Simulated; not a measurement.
LuH2 (Fm-3m), space group Fm-3m: Eliashberg function α²F against phonon energy.

Method: DFT PBEsol, scalar-relativistic, plane waves, PAW. Settings: cutoff 420 eV, 9×9×9 k-mesh, Methfessel-Paxton occupations, smearing width 0.2 eV, 16×16×16 scattering mesh, 3×3×3 q-mesh, PAW set soft 2. The program's warnings: eigensolver not converged.

The Eliashberg function α²F has structure finer than the step of the table below, so its rows give means over 2.5 meV, whole bins alone (the curve runs from 0.584 to 149 meV). Peaks (meV: height): α²F 15.77: 0.502, 131.43: 0.238, 139.60: 0.542, 144.28: 0.287; α²F tr 15.77: 0.744, 131.43: 0.363, 139.60: 0.766, 144.28: 0.291.

Table of Eliashberg function α²F by phonon energy; means over each step:

| phonon energy (meV) | α²F | α²F tr |
| --- | --- | --- |
| 2.5 | 2.9e-4 | 1.7e-5 |
| 5.0 | 0.00120 | 1.3e-4 |
| 7.5 | 0.00364 | 0.00127 |
| 10.0 | 0.0446 | 0.0549 |
| 12.5 | 0.127 | 0.147 |
| 15.0 | 0.273 | 0.371 |
| 17.5 | 0.118 | 0.184 |
| 20.0 | 0.00443 | 0.00652 |
| 22.5 | 0 | 0 |
| 25.0 | 0 | 0 |
| 27.5 | 0 | 0 |
| 30.0 | 0 | 0 |
| 32.5 | 0 | 0 |
| 35.0 | 0 | 0 |
| 37.5 | 0 | 0 |
| 40.0 | 0 | 0 |
| 42.5 | 0 | 0 |
| 45.0 | 0 | 0 |
| 47.5 | 0 | 0 |
| 50.0 | 0 | 0 |
| 52.5 | 0 | 0 |
| 55.0 | 0 | 0 |
| 57.5 | 0 | 0 |
| 60.0 | 0 | 0 |
| 62.5 | 0 | 0 |
| 65.0 | 0 | 0 |
| 67.5 | 0 | 0 |
| 70.0 | 0 | 0 |
| 72.5 | 0 | 0 |
| 75.0 | 0 | 0 |
| 77.5 | 0 | 0 |
| 80.0 | 0 | 0 |
| 82.5 | 0 | 0 |
| 85.0 | 0 | 0 |
| 87.5 | 0 | 0 |
| 90.0 | 0 | 0 |
| 92.5 | 0 | 0 |
| 95.0 | 0 | 0 |
| 97.5 | 0 | 0 |
| 100.0 | 0 | 0 |
| 102.5 | 0 | 0 |
| 105.0 | 0 | 0 |
| 107.5 | 0 | 0 |
| 110.0 | 0 | 0 |
| 112.5 | 0 | 0 |
| 115.0 | 0 | 0 |
| 117.5 | 0 | 0 |
| 120.0 | 0 | 0 |
| 122.5 | 0.00473 | 0.00302 |
| 125.0 | 0.0385 | 0.0467 |
| 127.5 | 0.141 | 0.222 |
| 130.0 | 0.210 | 0.335 |
| 132.5 | 0.172 | 0.241 |
| 135.0 | 0.0997 | 0.106 |
| 137.5 | 0.250 | 0.330 |
| 140.0 | 0.371 | 0.503 |
| 142.5 | 0.183 | 0.179 |
| 145.0 | 0.238 | 0.226 |
| 147.5 | 0.142 | 0.0950 |

What are the main numbers here, and why do they look so?

The coupling constant from the curve is λ = 0.27; modes below 15.8 meV give half. The most distinct maxima of the Eliashberg function α²F (α²F) lie at 15.8, 131.4, 139.6 and 144.3 meV, the highest at 140 meV. λ = 2∫α²F(ω)/ω dω weights soft modes most: the lower half of the spectrum holds 24 % of the area but 75 % of λ.

Run time: 2.6 min on 4 threads of Arm Neoverse V1, shared host (DFPT phonons and electron-phonon coupling, PBEsol, LuH2, 3 atoms, k-mesh 9×9×9, cutoff 420 eV, q-mesh 3×3×3, dense mesh 16×16×16).

[Hosts, paths, dates, database ids (printed as entryN), source tags and the programs' standing remarks are cut or masked in the printed files.]
